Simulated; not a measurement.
# H_i (6-fold void) in BaLiF3 (Pm-3m): charge-transition levels and formation energies, part 2 of 2

Wanted: the transition levels of a hydrogen interstitial in BaLiF3 (Pm-3m), from a cell of 80 host atoms with 1 H put in.

Place-levels on PBEsol runs: charge-transition levels and formation energies with image-charge correction and potential alignment at the atomic sites.

So far: Starting point; What was run first; Placing the levels, PBEsol.

### Step 3. Placing the levels, PBEsol (continued)

Levels between the charges placed, in eV above the valence top:

|  | gap (eV) | (+1/0) | (0/−1) |
| --- | --- | --- | --- |
| PBEsol | 6.62 | 5.72 | 4.28 |

Corrections by state:

| charge | moment (μB) | image terms and alignment (eV) | band filling (eV) | ε used | over the lowest of its charge, as the program ranks them, band filling apart (eV) |
| --- | --- | --- | --- | --- | --- |
| +1 | 0.0 | 0.160 | - | 15.66 | 0.000 |
| 0 | 1.0 | 0.000 | - | - | 0.000 |
| −1 | 0.0 | 0.175 | - | 15.66 | 0.000 |

From the program's caveats on the states, each cut to its opening words:

- charge +1, −1: how wide its charge is, is not read beside other atoms or cores, and a band state would take no correction
- charge +1, −1: its displacements don't fall off away from the defect: farther atoms stand 0.018 Å off the host's places

Chemical potentials of the elements' reference phases, run alike. Formation energies (elemental references), with the Fermi level at the valence top and at the conduction bottom (gap 6.62 eV):

| charge | at valence top (eV) | at conduction bottom (eV) | correction included (eV) |
| --- | --- | --- | --- |
| +1 | -2.46 | 4.16 | 0.16 |
| 0 | 3.25 | 3.25 | 0.00 |
| −1 | 7.53 | 0.92 | 0.18 |

(Fermi level (eV), lowest formation energy (eV)): (0.00, -2.46), (0.60, -1.86), (1.20, -1.26), (1.80, -0.66), (2.40, -0.06), (3.01, 0.54), (3.61, 1.15), (4.21, 1.75), (4.81, 2.35), (5.41, 2.12), (6.02, 1.52), (6.62, 0.92)

The lowest state changes at 5.00 eV (+1/−1) above the valence top. The step +1/−1 skips a computed charge state: negative-U behaviour.

### Step 4. The same at the relaxations' own k-points

The relaxations' own energies give the levels at their sampling, for comparison.

levels.relax_mesh.yaml is levels.point.yaml with these lines changed:

```diff
-  run: host.point.run
-states: [qm1.point.run, q0_M1.point.run, qp1.point.run]
-geometry_from:
-  qm1.point.run: qm1.relax.run
-  q0_M1.point.run: q0_M1.relax.run
-  qp1.point.run: qp1.relax.run
+  run: host.relax.run
+states: [qm1.relax.run, q0_M1.relax.run, qp1.relax.run]
```

The run is started by

```
$ dft place-levels levels.relax_mesh.yaml -- --threads 4 --pin off --max-ram 6594MiB
```

Numbers of over 12 decimals in the logs are rounded to 6 here.

The program printed:

```text
[...]
formation energy of charge +1: -2.473 eV with the Fermi level at the valence edge
formation energy of charge 0: +3.223 eV with the Fermi level at the valence edge
formation energy of charge -1: +7.416 eV with the Fermi level at the valence edge
[...]
[... the lines on each state left out ...]
```

Levels between neighbouring charges, in eV above the valence top:

|  | gap (eV) | (+1/0) | (0/−1) |
| --- | --- | --- | --- |
| the zone centre alone | 6.59 | 5.70 | 4.19 |
| a 2×2×2 shifted mesh | 6.62 | 5.72 | 4.28 |

Going from the zone centre alone to a 2×2×2 shifted mesh moves the levels that carry no band-filling term by up to 0.09 eV and formation energies against the elements by up to 0.12 eV.

### Step 5. A changed set-up

The levels are placed again with one choice changed, to see how much they rest on it.

levels.try0.yaml is levels.point.yaml with these lines changed:

```diff
+epsilon: 1.0001
+static_epsilon: 1.0001
```

The run is started by

```
$ dft place-levels levels.try0.yaml -- --threads 4 --pin off --max-ram 6594MiB
```

The program printed:

```text
(+1/0) 4.443 eV above the valence edge, 2.174 eV under the conduction edge
(0/-1) 5.554 eV above the valence edge, 1.063 eV under the conduction edge
formation energy of charge +1: -1.188 eV with the Fermi level at the valence edge
formation energy of charge 0: +3.255 eV with the Fermi level at the valence edge
formation energy of charge -1: +8.808 eV with the Fermi level at the valence edge
[...]
[... the lines on each state left out ...]
```

The change: no screening of the image charge.

Levels in eV above the valence top; the changed ones are not the defect's:

|  | gap (eV) | (+1/0) | (0/−1) |
| --- | --- | --- | --- |
| changed | 6.62 | 4.44 | 5.55 |
| as set up | 6.62 | 5.72 | 4.28 |

The largest shift is 1.27 eV.

### Step 6. Another choice

A choice is tested by changing it alone.

levels.try1.yaml is levels.point.yaml with these lines changed:

```diff
+epsilon: 500.0
+static_epsilon: 500.0
```

The run is started by

```
$ dft place-levels levels.try1.yaml -- --threads 4 --pin off --max-ram 6594MiB
```

The program printed:

```text
[...]
formation energy of charge +1: -2.546 eV with the Fermi level at the valence edge
formation energy of charge 0: +3.255 eV with the Fermi level at the valence edge
formation energy of charge -1: +7.450 eV with the Fermi level at the valence edge
[...]
[... the lines on each state left out ...]
```

The change: a very large dielectric constant, which removes the point-charge term and changes the alignment.

Levels in eV above the valence top; the changed ones are not the defect's:

|  | gap (eV) | (+1/0) | (0/−1) |
| --- | --- | --- | --- |
| changed | 6.62 | 5.80 | 4.20 |
| as set up | 6.62 | 5.72 | 4.28 |

The largest shift is 0.08 eV.

### Step 7. What came out

```yaml
gap_of_the_host: 6.62 eV (PBEsol)
level_plus_1_over_0: 5.72 eV above the valence top, not a change between lowest states
level_0_minus_1: 4.28 eV above the valence top, not a change between lowest states
level_plus_1_minus_1: 5.00 eV above the valence top
lowest_of_the_charges_placed_just_above_the_valence_top_0p02_ev: +1
lowest_of_the_charges_placed_just_below_the_conduction_bottom_0p02_ev: −1
lowest_formation_energy_at_mid_gap_of_the_charges_run_elemental_references: 0.85 eV
```

What this shows: Of the charges placed (−1, 0 and +1), the lowest changes at 5.00 eV (+1/−1) above the valence top, in a gap of 6.62 eV. (+1/−1) passes over charge 0, which lies 0.72 eV above the two there; a lower structure or spin state of it, if missed, would change that. Charges above +1 and below −1 were not placed, so these runs say nothing of levels that involve them. States placed: +1 at 0 μB; 0 at 1 μB; −1 at 0 μB. Other spin states or structures, where not listed, weren't placed. At charge +1 the atom put in ends up to 1.3 Å from its starting place, so the name tells the start alone and the levels can join different sites. H is taken at its element; compounds, which aren't counted here, bound the chemical potentials and would shift these formation energies. Going from the zone centre alone to a 2×2×2 shifted mesh moves the levels that carry no band-filling term by up to 0.09 eV and formation energies against the elements by up to 0.12 eV. Keep in mind: PBEsol makes the gap too small and tends to spread out bound carriers; where a gas molecule sets a chemical potential or the host's formation energy, its binding is uncorrected; spin–orbit coupling, which can matter with heavy atoms, is left out.

Wall times in the study that this comes from, which may hold more runs than are used here, all on 4 threads of Intel Xeon Platinum 8488C (Sapphire Rapids), shared host:

| run | level | formula | atoms | charge | k-mesh | cutoff | runs | wall time |
| --- | --- | --- | --- | --- | --- | --- | --- | --- |
| cell relaxation | PBEsol | BaLiF3 | 5 | 0 | 7×7×7 | 420 eV | 1 | 2 s |
| DFPT phonons | PBEsol | BaLiF3 | 5 | 0 | 6×6×6 | 420 eV | 1 | 14 s |
| relaxation of atoms | PBEsol | Ba16Li16HF48 | 81 | -1 | 1×1×1 | 420 eV | 1 | 48 s |
| relaxation of atoms | PBEsol, spin-polarised | Ba16Li16HF48 | 81 | 0 | 1×1×1 | 420 eV | 1 | 96 s |
| relaxation of atoms | PBEsol | Ba16Li16HF48 | 81 | +1 | 1×1×1 | 420 eV | 1 | 51 s |
| SCF | PBEsol | BaLiF3 | 10 in the unit cell | 0 | 1×1×1 | 420 eV | 1 | 8.8 s |
| SCF, from a saved state | PBEsol | Ba16Li16HF48 | 81 | -1 | 2×2×2 | 420 eV | 1 | 65 s |
| SCF and fields at the nuclei, from a saved state | PBEsol, spin-polarised | Ba16Li16HF48 | 81 | 0 | 2×2×2 | 420 eV | 1 | 2.5 min |
| SCF, from a saved state | PBEsol | Ba16Li16HF48 | 81 | +1 | 2×2×2 | 420 eV | 1 | 63 s |
| SCF | PBEsol | BaLiF3 | 80 | 0 | 2×2×2 | 420 eV | 1 | 16 s |
| place-levels (post-processing) | PBEsol | Ba16Li16HF48 | 81 | 0 | – | – | 2 | 3.7 to 6.9 s each |
| place-levels (post-processing) (altered settings) | PBEsol | Ba16Li16HF48 | 81 | 0 | – | – | 2 | 0.48 to 0.5 s each |

Each time is that of one step. Some steps read the files of earlier runs, which need not all be listed here.

[Logs are printed without paths, hosts, clocks, repeated set-up lines and the standing remarks that a program may print on its own settings, such as how far it seeks lower states.]

[Hosts, paths, dates, database ids (printed as entryN), source tags and the programs' standing remarks are cut or masked in the printed files.]

[Where a table of states has a column of steps, it counts the stored structures, which are thinned; the runs took as many ionic steps or more.]

[A defect's name tells the site on which it was built; relaxed atoms can leave that site.]

[For some hosts the program warned that the k-mesh of the response run may be too coarse for force constants and the static dielectric constant; such warnings are not shown here.]
